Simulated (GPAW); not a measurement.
**AgBr: what the settings do to the optical spectrum**

How far do the settings move the optical read-outs of AgBr? The cell comes from an older database entry, whose edges can differ from later determinations, mostly by under a per cent.

Method: DFT, PBE, plane-wave PAW (GPAW data sets), scalar-relativistic, RPA, optical limit, in GPAW 26.7.0.

Most raw output is cut from this account.

The database entry behind the starting cell differs from later determinations by our own check (about 0.6 % short of the room-temperature cell), so it need not match the best structure at ambient conditions.

### 1. Set-up

It takes space group Fm-3m (No. 225, cubic). Conventional cell: a = 5.740 Å, b = 5.740 Å, c = 5.740 Å, α = 90.00°, β = 90.00°, γ = 90.00°. Nearest to Ag lie 6 Br at 2.87 Å. Nearest to Br lie 6 Ag at 2.87 Å. Farther neighbours and most contacts between anions are not listed.

### 2. Ground state

The self-consistent density comes first; it also tells whether there is a gap, which decides the occupations and the need for a Drude term.

This step: DFT, PBE, plane-wave PAW (GPAW data sets), scalar-relativistic, ground state (GPAW 26.7.0).

File gs.py:

```python
from ase import Atoms
from ase.dft.bandgap import bandgap
from gpaw import GPAW, PW, FermiDirac

atoms = Atoms(['Ag', 'Br'],
              cell=[[0.000000000000, 2.870150000000, 2.870150000000],
                    [2.870150000000, 0.000000000000, 2.870150000000],
                    [2.870150000000, 2.870150000000, 0.000000000000]],
              scaled_positions=[[0.000000000000, 0.000000000000, 0.000000000000],
                                [0.500000000000, 0.500000000000, 0.500000000000]],
              pbc=[True, True, True])
atoms.calc = GPAW(mode=PW(500), xc='PBE', kpts={'size': (7, 7, 7), 'gamma': True},
                  occupations=FermiDirac(0.05), maxiter=150, txt='gs.txt')
print('energy (eV)', atoms.get_potential_energy())
print('Fermi level (eV)', atoms.calc.get_fermi_level())
print('valence electrons', atoms.calc.get_number_of_electrons())
print('gap (eV)', bandgap(atoms.calc, output=None)[0])
print('direct gap (eV)', bandgap(atoms.calc, direct=True, output=None)[0])
atoms.calc.write('gs.gpw')
```

Started as:

```bash
OMP_NUM_THREADS=1 python gs.py
```

It took 8.4 s on 1 thread of Arm Neoverse V1, shared host; peak memory 0.14 GiB.

Numbers from this step:

| Quantity | Value |
| --- | --- |
| energy | -5.081 eV |
| Fermi energy | 4.553 eV |
| gap on the k-mesh | 0.7293 eV |
| direct gap on the mesh | 2.615 eV |
| electrons | 24 |

There is a gap, 0.73 eV on this mesh (points off the mesh can give less), so no carriers' term is needed.

### 3. Bands for the response

At the fixed density, many empty bands are solved on the mesh of the response, since the spectrum sums over them.

This step: DFT, PBE, plane-wave PAW (GPAW data sets), scalar-relativistic, bands at fixed density (GPAW 26.7.0).

File nscf.py:

```python
from ase.dft.bandgap import bandgap
from gpaw import GPAW, FermiDirac

calc = GPAW('gs.gpw').fixed_density(kpts={'size': (10, 10, 10), 'gamma': True}, nbands=54, convergence={'bands': 48},
                                    occupations=FermiDirac(0.001), txt='nscf.txt')
print('gap (eV)', bandgap(calc, output=None)[0])
print('direct gap (eV)', bandgap(calc, direct=True, output=None)[0])
print('top band over the Fermi level (eV)', min(calc.get_eigenvalues(kpt=k)[47] for k in range(len(calc.get_ibz_k_points()))) - calc.get_fermi_level())
calc.write('full.gpw', mode='all')
```

Started as:

```bash
OMP_NUM_THREADS=1 python nscf.py
```

Wall time 74 s (1 thread); peak memory 0.2 GiB.

This step gave:

| Property | Result |
| --- | --- |
| gap on the k-mesh | 0.6553 eV |

### 4. Dielectric function, RPA

Transitions between filled and empty bands, summed over the zone, give the optical response, so mesh, band count and broadening shape it.

The induced potential is part of this response.

This step: DFT, PBE, plane-wave PAW (GPAW data sets), scalar-relativistic, RPA, optical limit (GPAW 26.7.0).

File df.py:

```python
from gpaw.response.df import DielectricFunction

df = DielectricFunction('full.gpw', frequencies={'type': 'nonlinear', 'domega0': 0.03, 'omega2': 8},
                        ecut=50,
                        eta=0.15,
                        nbands=48,
                        txt='df.txt')
for direction in ['x']:
    df.get_dielectric_function(xc='RPA', direction=direction, filename=f'df_{direction}.csv')
```

Started as:

```bash
OMP_NUM_THREADS=1 python df.py
```

Run time: 14 s. Hardware: 1 thread; peak memory 0.24 GiB.

This step gave:

```
electronic dielectric constant ε∞, mean over x, y and z (by symmetry where fewer were run) : 5.780
main peak of Im epsilon, first axis                                                        : 4.400 eV
```

Values under the direct gap are tails of Lorentzian lines. Im ε, E ∥ x against photon energy; read off at these points:

photon energy (eV), Im ε, E ∥ x and a bar:
```
     0.00        0.0 
     0.50        0.0 
     1.00        0.1 
     1.50        0.1 
     2.00        0.2 #
     2.50        0.7 ##
     3.00        2.4 #######
     3.50        4.3 ############
     4.00        7.9 ######################
     4.38       10.6 ##############################
     4.50        9.9 ############################
     5.00        6.8 ###################
     5.50        4.7 #############
     6.00        3.8 ###########
     6.50        3.5 ##########
     7.00        3.0 #########
     7.50        4.0 ###########
     7.91        4.1 ############
     8.00        3.9 ###########
     8.50        3.3 #########
     9.00        2.8 ########
     9.50        2.9 ########
    10.00        2.8 ########
    10.50        2.8 ########
    11.00        2.2 ######
    11.50        2.1 ######
    12.00        1.9 #####
    12.50        1.7 #####
    13.00        1.3 ####
    13.50        1.0 ###
```

The Im ε, E ∥ x has its highest peak at 4.38 eV. 

### 5. Scissors of 0.4 eV

The gap is opened by hand; the transitions move up and the static response falls.

Edit df.py of step 4 so:

```diff
@@ -6,2 +6,3 @@
                         nbands=48,
+                        eshift=0.4,
                         txt='df.txt')
```

Started as:

```bash
OMP_NUM_THREADS=1 python df.py
```

It took 14 s on 1 thread; peak memory 0.24 GiB.

Read-outs, printed or worked out from the files:

```
electronic dielectric constant ε∞, mean over x, y and z (by symmetry where fewer were run) : 5.456
main peak of Im epsilon, first axis                                                        : 4.801 eV
```

The runs together. Im ε against photon energy; read off at these points:

| photon energy (eV) | base run | scissors of 0.4 eV |
| --- | --- | --- |
| 0.00 | 0 | 0 |
| 0.50 | 0.0303 | 0.0229 |
| 1.00 | 0.0669 | 0.0495 |
| 1.50 | 0.122 | 0.0856 |
| 2.00 | 0.232 | 0.145 |
| 2.50 | 0.748 | 0.279 |
| 3.00 | 2.36 | 1.06 |
| 3.50 | 4.28 | 2.27 |
| 4.00 | 7.91 | 4.53 |
| 4.38 | 10.6 | 7.72 |
| 4.50 | 9.87 | 8.23 |
| 4.79 | 9.35 | 10.6 |
| 5.00 | 6.80 | 9.20 |
| 5.50 | 4.65 | 5.76 |
| 6.00 | 3.84 | 4.80 |
| 6.50 | 3.47 | 3.93 |
| 7.00 | 3.01 | 3.08 |
| 7.50 | 3.96 | 3.08 |
| 7.91 | 4.11 | 3.98 |
| 8.00 | 3.86 | 4.05 |
| 8.50 | 3.32 | 3.59 |
| 9.00 | 2.80 | 3.21 |
| 9.50 | 2.89 | 2.69 |
| 10.00 | 2.75 | 2.95 |
| 10.50 | 2.79 | 2.76 |
| 11.00 | 2.17 | 2.59 |
| 11.50 | 2.11 | 2.29 |
| 12.00 | 1.95 | 2.03 |
| 12.50 | 1.67 | 2.01 |
| 13.00 | 1.30 | 1.52 |
| 13.50 | 0.983 | 1.25 |

ε∞ goes from 5.78 to 5.46 and the main peak goes from 4.40 to 4.80 eV, at about the same cost with the bands' step included (this step alone took 14 s, against 14 s).

The Im ε (base run) has its highest peak at 4.38 eV. 

### 6. Scissors of 0.8 eV

A scissors shift moves all empty bands up rigidly, as a cheap stand-in for the quasiparticle correction.

Edit df.py of step 5 so:

```diff
@@ -6,3 +6,3 @@
                         nbands=48,
-                        eshift=0.4,
+                        eshift=0.8,
                         txt='df.txt')
```

Started as:

```bash
OMP_NUM_THREADS=1 python df.py
```

Elapsed: 13 s, on 1 thread; peak memory 0.24 GiB.

Read-outs, printed or worked out from the files:

```
electronic dielectric constant ε∞, mean over x, y and z (by symmetry where fewer were run) : 5.179
main peak of Im epsilon, first axis                                                        : 5.201 eV
```

The runs together. The Im ε by photon energy; read off at these points:

| photon energy (eV) | base run | scissors of 0.8 eV |
| --- | --- | --- |
| 0.00 | 0 | 0 |
| 0.50 | 0.0303 | 0.0178 |
| 1.00 | 0.0669 | 0.0380 |
| 1.50 | 0.122 | 0.0637 |
| 2.00 | 0.232 | 0.101 |
| 2.50 | 0.748 | 0.167 |
| 3.00 | 2.36 | 0.338 |
| 3.50 | 4.28 | 1.40 |
| 4.00 | 7.91 | 2.32 |
| 4.38 | 10.6 | 4.55 |
| 4.50 | 9.87 | 4.64 |
| 5.00 | 6.80 | 8.57 |
| 5.22 | 5.42 | 10.6 |
| 5.50 | 4.65 | 9.36 |
| 6.00 | 3.84 | 5.47 |
| 6.50 | 3.47 | 4.56 |
| 7.00 | 3.01 | 4.24 |
| 7.50 | 3.96 | 2.91 |
| 7.91 | 4.11 | 3.09 |
| 8.00 | 3.86 | 3.31 |
| 8.50 | 3.32 | 4.00 |
| 9.00 | 2.80 | 3.59 |
| 9.50 | 2.89 | 3.13 |
| 10.00 | 2.75 | 2.58 |
| 10.50 | 2.79 | 2.99 |
| 11.00 | 2.17 | 2.78 |
| 11.50 | 2.11 | 2.37 |
| 12.00 | 1.95 | 2.29 |
| 12.50 | 1.67 | 1.92 |
| 13.00 | 1.30 | 2.01 |
| 13.50 | 0.983 | 1.43 |

ε∞ goes from 5.78 to 5.18 and the main peak goes from 4.40 to 5.20 eV, at about the same cost with the bands' step included (this step alone took 13 s, against 14 s).

The Im ε (base run) has its highest peak at 4.38 eV. 

### 7. Scissors of 1.2 eV

Edit df.py of step 6 so:

```diff
@@ -6,3 +6,3 @@
                         nbands=48,
-                        eshift=0.8,
+                        eshift=1.2,
                         txt='df.txt')
```

Started as:

```bash
OMP_NUM_THREADS=1 python df.py
```

The job ended after 14 s (1 thread; peak memory 0.24 GiB).

Read-outs, printed or worked out from the files:

```
electronic dielectric constant ε∞, mean over x, y and z (by symmetry where fewer were run) : 4.939
main peak of Im epsilon, first axis                                                        : 5.603 eV
```

The runs together. The Im ε by photon energy; read off at these points:

| photon energy (eV) | base run | scissors of 1.2 eV |
| --- | --- | --- |
| 0.00 | 0 | 0 |
| 0.50 | 0.0303 | 0.0143 |
| 1.00 | 0.0669 | 0.0300 |
| 1.50 | 0.122 | 0.0492 |
| 2.00 | 0.232 | 0.0754 |
| 2.50 | 0.748 | 0.116 |
| 3.00 | 2.36 | 0.192 |
| 3.50 | 4.28 | 0.419 |
| 4.00 | 7.91 | 1.94 |
| 4.38 | 10.6 | 2.26 |
| 4.50 | 9.87 | 2.89 |
| 5.00 | 6.80 | 5.39 |
| 5.50 | 4.65 | 9.74 |
| 5.61 | 4.79 | 10.6 |
| 6.00 | 3.84 | 9.29 |
| 6.50 | 3.47 | 5.09 |
| 7.00 | 3.01 | 4.30 |
| 7.50 | 3.96 | 4.47 |
| 7.91 | 4.11 | 2.90 |
| 8.00 | 3.86 | 2.91 |
| 8.50 | 3.32 | 3.53 |
| 9.00 | 2.80 | 4.07 |
| 9.50 | 2.89 | 3.64 |
| 10.00 | 2.75 | 3.03 |
| 10.50 | 2.79 | 2.65 |
| 11.00 | 2.17 | 2.94 |
| 11.50 | 2.11 | 2.80 |
| 12.00 | 1.95 | 2.21 |
| 12.50 | 1.67 | 2.21 |
| 13.00 | 1.30 | 1.87 |
| 13.50 | 0.983 | 1.92 |

ε∞ goes from 5.78 to 4.94 and the main peak goes from 4.40 to 5.60 eV, at about the same cost with the bands' step included (this step alone took 14 s, against 14 s).

The Im ε (base run) has its highest peak at 4.38 eV. 

### 8. Scissors of 1.6 eV

Edit df.py of step 7 so:

```diff
@@ -6,3 +6,3 @@
                         nbands=48,
-                        eshift=1.2,
+                        eshift=1.6,
                         txt='df.txt')
```

Started as:

```bash
OMP_NUM_THREADS=1 python df.py
```

Run time: 15 s. Hardware: 1 thread; peak memory 0.24 GiB.

Read-outs, printed or worked out from the files:

| Property | Result |
| --- | --- |
| electronic dielectric constant ε∞, mean over x, y and z (by symmetry where fewer were run) | 4.728 |
| main peak of Im epsilon, first axis | 6.003 eV |

The runs together. The Im ε by photon energy; read off at these points:

| photon energy (eV) | base run | scissors of 1.6 eV |
| --- | --- | --- |
| 0.00 | 0 | 0 |
| 0.50 | 0.0303 | 0.0116 |
| 1.00 | 0.0669 | 0.0242 |
| 1.50 | 0.122 | 0.0392 |
| 2.00 | 0.232 | 0.0584 |
| 2.50 | 0.748 | 0.0859 |
| 3.00 | 2.36 | 0.130 |
| 3.50 | 4.28 | 0.219 |
| 4.00 | 7.91 | 0.548 |
| 4.38 | 10.6 | 1.82 |
| 4.50 | 9.87 | 2.33 |
| 5.00 | 6.80 | 3.67 |
| 5.50 | 4.65 | 6.53 |
| 6.00 | 3.84 | 10.6 |
| 6.50 | 3.47 | 8.31 |
| 7.00 | 3.01 | 4.68 |
| 7.50 | 3.96 | 4.11 |
| 7.91 | 4.11 | 4.45 |
| 8.00 | 3.86 | 4.11 |
| 8.50 | 3.32 | 2.98 |
| 9.00 | 2.80 | 3.70 |
| 9.50 | 2.89 | 4.11 |
| 10.00 | 2.75 | 3.52 |
| 10.50 | 2.79 | 2.90 |
| 11.00 | 2.17 | 2.82 |
| 11.50 | 2.11 | 2.86 |
| 12.00 | 1.95 | 2.86 |
| 12.50 | 1.67 | 2.12 |
| 13.00 | 1.30 | 2.16 |
| 13.50 | 0.983 | 1.90 |

ε∞ goes from 5.78 to 4.73 and the main peak goes from 4.40 to 6.00 eV, at about the same cost with the bands' step included (this step alone took 15 s, against 14 s).

The Im ε (base run) has its highest peak at 4.38 eV. 

### 9. Scissors of 2 eV

Edit df.py of step 8 so:

```diff
@@ -6,3 +6,3 @@
                         nbands=48,
-                        eshift=1.6,
+                        eshift=2.0,
                         txt='df.txt')
```

Started as:

```bash
OMP_NUM_THREADS=1 python df.py
```

It took 15 s on 1 thread; peak memory 0.24 GiB.

Read-outs, printed or worked out from the files:

```
electronic dielectric constant ε∞, mean over x, y and z (by symmetry where fewer were run) : 4.542
main peak of Im epsilon, first axis                                                        : 6.400 eV
```

The runs together. The Im ε by photon energy; read off at these points:

| photon energy (eV) | base run | scissors of 2 eV |
| --- | --- | --- |
| 0.000 | 0 | 0 |
| 0.250 | 0.0148 | 0.00475 |
| 0.500 | 0.0303 | 0.00959 |
| 0.750 | 0.0473 | 0.0146 |
| 1.000 | 0.0669 | 0.0199 |
| 1.250 | 0.0908 | 0.0256 |
| 1.500 | 0.122 | 0.0318 |
| 1.750 | 0.165 | 0.0387 |
| 2.000 | 0.232 | 0.0466 |
| 2.250 | 0.362 | 0.0557 |
| 2.500 | 0.748 | 0.0665 |
| 2.750 | 1.63 | 0.0796 |
| 3.000 | 2.36 | 0.0959 |
| 3.250 | 2.53 | 0.117 |
| 3.500 | 4.28 | 0.145 |
| 3.750 | 4.94 | 0.186 |
| 4.000 | 7.91 | 0.252 |
| 4.250 | 9.05 | 0.380 |
| 4.380 | 10.6 | 0.517 |
| 4.500 | 9.87 | 0.767 |
| 4.750 | 9.45 | 1.64 |
| 5.000 | 6.80 | 2.38 |
| 5.250 | 5.30 | 2.55 |
| 5.500 | 4.65 | 4.28 |
| 5.750 | 4.40 | 4.97 |
| 6.000 | 3.84 | 7.87 |
| 6.250 | 4.37 | 9.11 |
| 6.387 | 4.18 | 10.6 |
| 6.500 | 3.47 | 9.90 |
| 6.750 | 2.88 | 9.45 |
| 7.000 | 3.01 | 6.83 |
| 7.250 | 3.42 | 5.32 |
| 7.500 | 3.96 | 4.67 |
| 7.750 | 3.99 | 4.42 |
| 7.907 | 4.11 | 4.09 |
| 8.000 | 3.86 | 3.88 |
| 8.250 | 3.63 | 4.38 |
| 8.500 | 3.32 | 3.51 |
| 8.750 | 3.07 | 2.90 |
| 9.000 | 2.80 | 3.03 |
| 9.250 | 2.58 | 3.43 |
| 9.500 | 2.89 | 3.96 |
| 9.750 | 2.96 | 4.01 |
| 10.000 | 2.75 | 3.88 |
| 10.250 | 2.77 | 3.65 |
| 10.500 | 2.79 | 3.36 |
| 10.750 | 2.27 | 3.09 |
| 11.000 | 2.17 | 2.83 |
| 11.250 | 2.24 | 2.59 |
| 11.500 | 2.11 | 2.92 |
| 11.750 | 1.87 | 2.98 |
| 12.000 | 1.95 | 2.78 |
| 12.250 | 1.95 | 2.79 |
| 12.500 | 1.67 | 2.82 |
| 12.750 | 1.41 | 2.29 |
| 13.000 | 1.30 | 2.19 |
| 13.250 | 1.09 | 2.26 |
| 13.500 | 0.983 | 2.13 |
| 13.750 | 1.06 | 1.90 |

ε∞ goes from 5.78 to 4.54 and the main peak goes from 4.40 to 6.40 eV, at about the same cost with the bands' step included (this step alone took 15 s, against 14 s).

The Im ε (base run) has its highest peak at 4.38 eV. 

### 10. Cost and result

Times include the step that made the bands; memory is that of the last step alone.

Times are for 1 thread of Arm Neoverse V1, shared host. Results by setting:

| no. | run | electronic dielectric constant ε∞, mean over x, y and z (by symmetry where fewer were run) | main peak of Im epsilon, first axis (eV) | time | memory (GiB) |
| --- | --- | --- | --- | --- | --- |
| 1 | dielectric function, RPA | 5.780 | 4.400 | 88 s | 0.24 |
| 2 | scissors of 0.4 eV | 5.456 | 4.801 | 88 s | 0.24 |
| 3 | scissors of 0.8 eV | 5.179 | 5.201 | 87 s | 0.24 |
| 4 | scissors of 1.2 eV | 4.939 | 5.603 | 88 s | 0.24 |
| 5 | scissors of 1.6 eV | 4.728 | 6.003 | 89 s | 0.24 |
| 6 | scissors of 2 eV | 4.542 | 6.400 | 88 s | 0.24 |

### 11. Results

| Property | Result |
| --- | --- |
| electronic dielectric constant ε∞, mean over x, y and z (by symmetry where fewer were run) (RPA) | 5.78 |
| main peak of Im epsilon, first axis | 4.40 eV |

In words: ε∞ moves most in “scissors of 2 eV” (-21 %), “scissors of 1.6 eV” (-18 %) and “scissors of 1.2 eV” (-15 %). On the mesh the gap is 0.66 eV and the least direct gap 2.62 eV, so on this mesh the band edges lie at different points. Across the runs of step 10 the electronic dielectric constant ε∞, mean over x, y and z (by symmetry where fewer were run) runs from 4.54 (scissors of 2 eV) to 5.78 (dielectric function, RPA). Excitons and phonon-assisted transitions are missing; PBE gaps are as a rule too small, which pulls the onset down and ε∞ up. The sum runs over mesh points, so small or evenly spaced maxima can still be ripples of the mesh. In this version of GPAW the matrix elements of the optical limit are incomplete, which can lower ε − 1 by up to a tenth where first-row anions or d states rule, and shift it by more in d metals.

[Machine, clock and banner lines and Python warnings are left out of the logs.]

[Logs are printed without paths, hosts, clocks, repeated set-up lines and the standing remarks that a program may print on its own settings, such as how far it seeks lower states.]

[Hosts, paths, dates, database ids (printed as entryN), source tags and the programs' standing remarks are cut or masked in the printed files.]
